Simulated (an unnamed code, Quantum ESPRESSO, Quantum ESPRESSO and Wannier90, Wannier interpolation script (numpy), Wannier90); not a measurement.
## SnSb: spin Hall conductivity from Wannier functions

How well does SnSb turn a charge current into a spin current?

Calculated with Quantum ESPRESSO and Wannier90; PBE, plane waves, spinors with spin–orbit coupling; Wannier interpolation.

### 1. Set-up

It takes space group C2/m (No. 12, monoclinic). Conventional cell: a = 3.453 Å, b = 5.389 Å, c = 6.244 Å, α = 90.00°, β = 90.37°, γ = 90.00°. Nearest to Sn lie 2 Sb at 3.12 Å and 6 Sn at 3.20 to 3.45 Å. Nearest to Sb lie 2 Sn at 3.12 Å and 6 Sb at 3.20 to 3.45 Å. Farther neighbours are not listed.

The cell is taken from the Materials Project. The cell comes from a database of computed structures and need not be a phase that has been made.

### 2. SCF on spinors

A spin Hall current needs spin–orbit coupling here, so the states are spinors from the start. The run fixes the density and the energy scale for the windows of the Wannier step.

File scf.in:

```
&control
  calculation = 'scf', prefix = 'w', outdir = './tmp', pseudo_dir = './pseudo'
/
&system
  ibrav = 0, nat = 2, ntyp = 2
  ecutwfc = 68
  occupations = 'smearing', smearing = 'fd', degauss = 0.003675
  nbnd = 39
  noncolin = .true., lspinorb = .true.
/
&electrons
  conv_thr = 1e-09, mixing_beta = 0.4, mixing_mode = 'plain', electron_maxstep = 100
/
CELL_PARAMETERS angstrom
 1.72651866 -2.69474014 0.00000000
 1.72651866 2.69474014 0.00000000
 -0.03992878 0.00000000 6.24402237
ATOMIC_SPECIES
 Sn 1.0 Sn.upf
 Sb 1.0 Sb.upf
ATOMIC_POSITIONS crystal
 Sn 0.00000000 0.00000000 0.00000000
 Sb 0.00000000 0.00000000 0.50000000
K_POINTS automatic
 7 7 4 0 0 0
```

Command:

```sh
$ OMP_NUM_THREADS=1 mpirun -n 2 pw.x -nk 2 -in scf.in > scf.out
```

The program printed:

```text
[excerpt: banner, timings and solver notes left out]
Program PWSCF v.7.5 starts
     bravais-lattice index     =            0
     lattice parameter (alat)  =       6.0479  a.u.
     unit-cell volume          =     392.0841 (a.u.)^3
     number of atoms/cell      =            2
     number of atomic types    =            2
     number of electrons       =        29.00
     number of Kohn-Sham states=           39
     kinetic-energy cutoff     =      68.0000  Ry
     charge density cutoff     =     272.0000  Ry
     scf convergence threshold =      1.0E-09
     mixing beta               =       0.4000
     number of iterations used =            8  plain     mixing
     Exchange-correlation= PBE
                           (   1   4   3   4   0   0   0)
     Non magnetic calculation with spin-orbit
     celldm(1)=   6.047859  celldm(2)=   0.000000  celldm(3)=   0.000000
     celldm(4)=   0.000000  celldm(5)=   0.000000  celldm(6)=   0.000000
     crystal axes: (cart. coord. in units of alat)
               a(1) = (   0.539471  -0.842004   0.000000 )
               a(2) = (   0.539471   0.842004   0.000000 )
               a(3) = (  -0.012476   0.000000   1.951020 )
     reciprocal axes: (cart. coord. in units 2 pi/alat)
               b(1) = (  0.926833 -0.593821  0.005927 )
               b(2) = (  0.926833  0.593821  0.005927 )
               b(3) = ( -0.000000  0.000000  0.512552 )
     PseudoPot. # 1 for Sn read from file:
     ./pseudo/Sn.upf
     Pseudo is Norm-conserving + core correction, Zval = 14.0
     Generated using ONCVPSP code by D. R. Hamann
     PseudoPot. # 2 for Sb read from file:
     ./pseudo/Sb.upf
     Pseudo is Norm-conserving + core correction, Zval = 15.0
     Generated using ONCVPSP code by D. R. Hamann
     atomic species   valence    mass     pseudopotential
     Sn               14.00     1.00000     Sn( 1.00)
     Sb               15.00     1.00000     Sb( 1.00)
      4 Sym. Ops., with inversion, found
   Cartesian axes
     site n.     atom                  positions (alat units)
         1        Sn     tau(   1) = (   0.0000000   0.0000000   0.0000000  )
         2        Sb     tau(   2) = (  -0.0062381   0.0000000   0.9755098  )
     number of k points=    60  Fermi-Dirac smearing, width (Ry)=  0.0037
                       cart. coord. in units 2pi/alat
        k(    1) = (   0.0000000   0.0000000   0.0000000), wk =   0.0051020
        k(    2) = (   0.0000000   0.0000000   0.1281381), wk =   0.0102041
[... cut ...]
   -18.0886 -18.0886 -11.5354 -11.5354 -11.5107 -11.5107 -10.5319 -10.5319
   -10.4747 -10.4747 -10.4225 -10.4225   2.8127   2.8127   5.7992   5.7992
     5.9880   5.9880   7.9032   7.9032   9.6170   9.6170  10.2771  10.2771
    11.8226  11.8226  14.6940  14.6940  16.0500  16.0500  17.5917
          k =-0.0000-0.5090-0.0000 (  3730 PWs)   bands (ev):
   -19.3901 -19.3901 -19.3458 -19.3458 -18.1663 -18.1663 -18.1170 -18.1170
   -18.0893 -18.0893 -11.5406 -11.5406 -11.5101 -11.5101 -10.5377 -10.5377
   -10.4763 -10.4763 -10.4169 -10.4169   2.0662   2.0662   5.5979   5.5979
     6.2941   6.2941   8.3395   8.3395   9.1232   9.1232  11.3290  11.3290
    14.0241  14.0241  14.1620  14.1620  15.4955  15.4955  17.6531
          k =-0.0000-0.5090 0.1281 (  3724 PWs)   bands (ev):
   -19.3899 -19.3899 -19.3454 -19.3454 -18.1662 -18.1662 -18.1168 -18.1168
   -18.0886 -18.0886 -11.5408 -11.5408 -11.5104 -11.5104 -10.5378 -10.5378
   -10.4767 -10.4767 -10.4170 -10.4170   2.1841   2.1841   4.9366   4.9366
     6.4325   6.4325   8.4774   8.4774   9.8750   9.8750  11.4618  11.4618
    13.7855  13.7855  14.9658  14.9658  15.4348  15.4356  15.8018
          k =-0.0000-0.5090-0.2563 (  3728 PWs)   bands (ev):
   -19.3899 -19.3899 -19.3454 -19.3454 -18.1661 -18.1661 -18.1168 -18.1168
   -18.0883 -18.0883 -11.5410 -11.5410 -11.5107 -11.5107 -10.5380 -10.5380
   -10.4772 -10.4772 -10.4171 -10.4171   2.3326   2.3326   4.4225   4.4225
     6.6243   6.6243   8.1143   8.1143  11.5145  11.5145  12.1473  12.1473
    12.8116  12.8116  13.5080  13.5080  15.9326  15.9326  16.8075
     the Fermi energy is    10.4272 ev
!    total energy              =    -339.36905897 Ry
     estimated scf accuracy    <          2.8E-11 Ry
     smearing contrib. (-TS)   =      -0.00078934 Ry
     internal energy E=F+TS    =    -339.36826963 Ry
     The total energy is F=E-TS. E is the sum of the following terms:
     one-electron contribution =    -120.85815468 Ry
     hartree contribution      =      77.85957557 Ry
     xc contribution           =     -89.46296254 Ry
     ewald contribution        =    -206.90672797 Ry
     convergence has been achieved in   9 iterations
     XML data file, charge density, pseudopotentials, collected wavefunctions
     Called by init_run:
     Called by electrons:
     Called by c_bands:
     Called by *egterg:
     Called by h_psi:
                                        0.00s GPU  (    1228 calls)
     General routines
     Parallel routines
=------------------------------------------------------------------------------=
   JOB DONE.
=------------------------------------------------------------------------------=
=------------------------------------------------------------------------------=
   JOB DONE.
=------------------------------------------------------------------------------=
```

The job ended after 97 s (2 MPI ranks of Arm Neoverse V1, shared host; 3.2 min of CPU time).

Read from the output:

```
Fermi energy : 10.43 eV
```

The run, held to time reversal, converged; its Fermi energy lies at 10.43 eV on this program's zero.

### 3. States along a path

A path that lies mostly off the mesh serves as the test of the interpolation.

File bands.in:

```
&control
  calculation = 'bands', prefix = 'w', outdir = './tmp', pseudo_dir = './pseudo', verbosity = 'low'
/
&system
  ibrav = 0, nat = 2, ntyp = 2
  ecutwfc = 68
  occupations = 'smearing', smearing = 'fd', degauss = 0.003675
  nbnd = 39
  noncolin = .true., lspinorb = .true.
/
&electrons
  conv_thr = 1e-09, mixing_beta = 0.4, mixing_mode = 'plain', electron_maxstep = 100, diago_full_acc = .true.
/
CELL_PARAMETERS angstrom
 1.72651866 -2.69474014 0.00000000
 1.72651866 2.69474014 0.00000000
 -0.03992878 0.00000000 6.24402237
ATOMIC_SPECIES
 Sn 1.0 Sn.upf
 Sb 1.0 Sb.upf
ATOMIC_POSITIONS crystal
 Sn 0.00000000 0.00000000 0.00000000
 Sb 0.00000000 0.00000000 0.50000000
K_POINTS crystal_b
6
 0.00000000 0.00000000 0.00000000 10
 -0.50000000 0.50000000 -0.00000000 10
 -0.50000000 0.50000000 0.50000000 10
 0.00000000 0.00000000 0.50000000 10
 0.00000000 0.00000000 0.00000000 10
 -0.50000000 0.00000000 0.50000000 10
```

Command:

```sh
$ OMP_NUM_THREADS=1 mpirun -n 2 pw.x -nk 2 -in bands.in > bands.out
```

The program printed:

```text
[excerpt: banner, timings and solver notes left out]
[banner, memory and clock lines left out]
     bravais-lattice index     =            0
     lattice parameter (alat)  =       6.0479  a.u.
     unit-cell volume          =     392.0841 (a.u.)^3
     number of atoms/cell      =            2
     number of atomic types    =            2
     number of electrons       =        29.00
     number of Kohn-Sham states=           39
     kinetic-energy cutoff     =      68.0000  Ry
     charge density cutoff     =     272.0000  Ry
     Exchange-correlation= PBE
[...]
13.6238  13.6238  15.5416  15.5416  15.9355  15.9355  16.9572
          k =-0.4634 0.2969 0.2533 (  3704 PWs)   bands (ev):
   -19.4004 -19.4004 -19.3442 -19.3442 -18.1802 -18.1802 -18.1161 -18.1161
   -18.0882 -18.0882 -11.5586 -11.5586 -11.5098 -11.5098 -10.5500 -10.5500
   -10.4847 -10.4847 -10.4151 -10.4151   1.9647   1.9647   4.1910   4.1910
     5.7036   5.7036   6.9116   6.9116  11.5826  11.5826  12.5016  12.5016
    13.5896  13.5896  15.4905  15.4905  16.0246  16.0246  16.3767
     XML data file, pseudopotentials, collected wavefunctions
                                        0.00s GPU  (    1123 calls)
                                        0.00s GPU  (    1123 calls)
```

Run time: 63 s. Hardware: 2 MPI ranks; 2.1 min of CPU time.

### 4. States on the Wannier mesh

This interface needs every point of a uniform mesh, without symmetry, and many empty states for the outer window.

File nscf.in:

```
&control
  calculation = 'nscf', prefix = 'w', outdir = './tmp', pseudo_dir = './pseudo', verbosity = 'low'
/
&system
  ibrav = 0, nat = 2, ntyp = 2
  ecutwfc = 68
  occupations = 'smearing', smearing = 'fd', degauss = 0.003675
  nbnd = 46
  noncolin = .true., lspinorb = .true.
  nosym = .true., noinv = .true.
/
&electrons
  conv_thr = 1e-09, mixing_beta = 0.4, mixing_mode = 'plain', electron_maxstep = 100, diago_full_acc = .true.
/
CELL_PARAMETERS angstrom
 1.72651866 -2.69474014 0.00000000
 1.72651866 2.69474014 0.00000000
 -0.03992878 0.00000000 6.24402237
ATOMIC_SPECIES
 Sn 1.0 Sn.upf
 Sb 1.0 Sb.upf
ATOMIC_POSITIONS crystal
 Sn 0.00000000 0.00000000 0.00000000
 Sb 0.00000000 0.00000000 0.50000000
K_POINTS crystal
75
 0.0000000000 0.0000000000 0.0000000000 0.01333333
 0.0000000000 0.0000000000 0.3333333333 0.01333333
 0.0000000000 0.0000000000 0.6666666667 0.01333333
 ... (the rest of the uniform mesh)
```

Command:

```sh
$ OMP_NUM_THREADS=1 mpirun -n 2 pw.x -nk 2 -in nscf.in > nscf.out
```

The program printed:

```text
[excerpt: banner, timings and solver notes left out]
[banner, memory and clock lines left out]
     bravais-lattice index     =            0
     lattice parameter (alat)  =       6.0479  a.u.
     unit-cell volume          =     392.0841 (a.u.)^3
     number of atoms/cell      =            2
     number of atomic types    =            2
     number of electrons       =        29.00
     number of Kohn-Sham states=           46
     kinetic-energy cutoff     =      68.0000  Ry
     charge density cutoff     =     272.0000  Ry
[...]
-18.1020 -18.1020 -11.5464 -11.5464 -11.5231 -11.5231 -10.5315 -10.5315
   -10.4879 -10.4879 -10.4625 -10.4625   0.6424   0.6424   2.8836   2.8836
     8.9089   8.9089   9.1745   9.1745  10.5637  10.5637  11.2647  11.2647
    12.4468  12.4468  13.0291  13.0291  17.6007  17.6007  19.1655  19.1655
    21.1055  21.1055  22.4656  22.4656  23.3249  23.3249
     the Fermi energy is    10.5992 ev
     (compare with:    10.4272 eV, computed in scf)
     XML data file, pseudopotentials, collected wavefunctions
                                        0.00s GPU  (    2109 calls)
                                        0.00s GPU  (    2109 calls)
```

Elapsed: 2.5 min, on 2 MPI ranks; 4.9 min of CPU time.

### 5. Overlaps, projections and spin matrices

Overlaps between neighbouring points give spreads and the position operator; the spin matrices serve the spin current.

File pw2wan.in:

```
&inputpp
  outdir = './tmp', prefix = 'w', seedname = 'w'
  write_mmn = .true., write_amn = .true., write_spn = .true., spn_formatted = .true.
/
```

Command:

```sh
$ OMP_NUM_THREADS=1 mpirun -n 2 pw2wannier90.x -in pw2wan.in > pw2wannier90.out
```

The program printed:

```text
[excerpt: banner, timings and solver notes left out]
[banner, memory and clock lines left out]
     Reading nscf_save data
     ./tmp/w.save/
     IMPORTANT: XC functional enforced from input :
     Exchange-correlation= PBE
                           (   1   4   3   4   0   0   0)
     Any further DFT definition will be discarded
     Please, verify this is what you really want
     Reading collected, re-writing distributed wavefunctions
      Spin CASE ( non-collinear )
  Wannier mode is: standalone
  -----------------
  *** Reading nnkp
  -----------------
[...]
0.000000    0.000000    0.000000  1  1  1    1.000000
[... cut ...]
  *** Compute  A projections
  Number of local k points =       75
  AMN calculated
  ---------------
  *** Compute  M
  ---------------
  Number of local k points =       75
  MMN calculated
  ------------------
  *** Compute  Spin
  ------------------
  Number of local k points =       75
  SPIN calculated
  *** Orbital terms are not computed
  *** SHC terms are not computed
  ----------------
  *** Write bands
  ----------------
  *** Plot info is not printed
  *** Parity info is not printed
  ------------
  *** Stop pp
  ------------
     Internal routines:
     Internal routines:
```

Run time: 33 s. Hardware: 2 MPI ranks.

### 6. Wannier90

The subspace is chosen for smoothness across the zone with the frozen states kept; with no localisation steps the functions are the projections of the trial orbitals on that subspace.

File w.win:

```
num_wann = 16
num_bands = 26
exclude_bands = 1-20
dis_win_max = 20.13
dis_froz_max = 12.93
dis_num_iter = 40
dis_conv_tol = 1e-7
dis_mix_ratio = 0.8
num_iter = 0
conv_tol = 1e-6
conv_window = 4
num_print_cycles = 50
guiding_centres = true
spinors = true
spn_formatted = true
write_u_matrices = true
begin projections
f=0.000000,0.000000,0.000000:s;p
f=0.000000,0.000000,0.500000:s;p
end projections
begin unit_cell_cart
ang
 1.72651866 -2.69474014 0.00000000
 1.72651866 2.69474014 0.00000000
 -0.03992878 0.00000000 6.24402237
end unit_cell_cart
begin atoms_frac
Sn 0.00000000 0.00000000 0.00000000
Sb 0.00000000 0.00000000 0.50000000
end atoms_frac
mp_grid = 5 5 3
begin kpoints
 0.0000000000 0.0000000000 0.0000000000
 0.0000000000 0.0000000000 0.3333333333
 0.0000000000 0.0000000000 0.6666666667
 ... (the rest of the uniform mesh)
end kpoints
```

Command:

```sh
$ OMP_NUM_THREADS=1 mpirun -n 2 wannier90.x w > wannier90.out
```

The program printed:

```text
[excerpt: banners, tables of k-points and intermediate centres left out]
                                    SYSTEM
                                    ------
                              Lattice Vectors (Ang)
                    a_1     1.726519  -2.694740   0.000000
                    a_2     1.726519   2.694740   0.000000
                    a_3    -0.039929   0.000000   6.244022
                   Unit Cell Volume:      58.10087  (Ang^3)
                        Reciprocal-Space Vectors (Ang^-1)
                    b_1     1.819611  -1.165824   0.011636
                    b_2     1.819611   1.165824   0.011636
                    b_3    -0.000000   0.000000   1.006272
 *----------------------------------------------------------------------------*
 |   Site       Fractional Coordinate          Cartesian Coordinate (Ang)     |
 +----------------------------------------------------------------------------+
 | sn   1   0.00000   0.00000   0.00000   |    0.00000   0.00000   0.00000    |
 | sb   1   0.00000   0.00000   0.50000   |   -0.01996   0.00000   3.12201    |
 *----------------------------------------------------------------------------*
                                ------------
                                K-POINT GRID
                                ------------
             Grid size =  5 x  5 x  3      Total points =   75
 *---------------------------------- MAIN ------------------------------------*
 |  Number of Wannier Functions               :                16             |
 |  Number of Objective Wannier Functions     :                16             |
 |  Number of input Bloch states              :                26             |
[... cut ...]
                   ------------------------------------------
 +---------------------------------------------------------------------+<-- DIS
 |  Iter     Omega_I(i-1)      Omega_I(i)      Delta (frac.)    Time   |<-- DIS
 +---------------------------------------------------------------------+<-- DIS
[... further iterations ...]
             <<<      Delta < 1.000E-07  over  3 iterations     >>>
             <<< Disentanglement convergence criteria satisfied >>>
        Final Omega_I    25.28679023 (Ang^2)
 +----------------------------------------------------------------------------+
 Writing checkpoint file w.chk... done
 *------------------------------- WANNIERISE ---------------------------------*
[... further iterations ...]
 | Iter  Delta Spread     RMS Gradient      Spread (Ang^2)  |<-- CONV
 +--------------------------------------------------------------------+<-- CONV
 Initial State
      0     0.375E+02     0.0000000000       37.5366057291  <-- CONV
 Final State
  WF centre and spread    1  (  0.000000,  0.000000,  0.000000 )     1.78017691
  WF centre and spread    2  (  0.000000,  0.000000, -0.000000 )     1.78017691
  WF centre and spread    3  ( -0.000000,  0.000000, -0.000000 )     2.81145127
  WF centre and spread    4  ( -0.000000, -0.000000,  0.000000 )     2.81145127
  WF centre and spread    5  ( -0.000000, -0.000000,  0.000000 )     2.73349572
  WF centre and spread    6  ( -0.000000, -0.000000, -0.000000 )     2.73349572
  WF centre and spread    7  ( -0.000000, -0.000000, -0.000000 )     2.68350601
  WF centre and spread    8  ( -0.000000, -0.000000, -0.000000 )     2.68350601
  WF centre and spread    9  ( -0.019964,  0.000000,  3.122011 )     1.53545339
  WF centre and spread   10  ( -0.019964, -0.000000,  3.122011 )     1.53545339
  WF centre and spread   11  ( -0.019964,  0.000000,  3.122011 )     2.47638095
  WF centre and spread   12  ( -0.019964, -0.000000,  3.122011 )     2.47638095
  WF centre and spread   13  ( -0.019964,  0.000000,  3.122011 )     2.42415048
  WF centre and spread   14  ( -0.019964, -0.000000,  3.122011 )     2.42415048
  WF centre and spread   15  ( -0.019964,  0.000000,  3.122011 )     2.32368813
  WF centre and spread   16  ( -0.019964, -0.000000,  3.122011 )     2.32368813
  Sum of centres and spreads ( -0.159715,  0.000000, 24.976089 )    37.53660571
         Spreads (Ang^2)       Omega I      =    25.286790234
        ================       Omega D      =     0.000463666
                               Omega OD     =    12.249351829
    Final Spread (Ang^2)       Omega Total  =    37.536605729
 Writing checkpoint file w.chk... done
 *---------------------------------------------------------------------------*
 |                               PLOTTING                                    |
 *---------------------------------------------------------------------------*
 All done: wannier90 exiting
```

Numbers from this step:

| Property | Result |
| --- | --- |
| gauge-invariant spread | 25.29 Å² |
| diagonal spread | 4.64e-4 Å² |
| off-diagonal spread | 12.25 Å² |
| total spread | 37.54 Å² |

(Part 1 of 2 ends here.)

[Logs and program files are shortened in this print: banners, set-up blocks, solver, clock and traceback lines can be left out without a mark of their own.]

[Logs are printed without paths, hosts, clocks, repeated set-up lines and the standing remarks that a program may print on its own settings, such as how far it seeks lower states.]

[Hosts, paths, dates, database ids (printed as entryN), source tags and the programs' standing remarks are cut or masked in the printed files.]

[Where a cell is said to come from a database of computed structures, the database is the Materials Project.]

[Lattice constants of own cells that a recipe calls measured were typed without a cited source.]
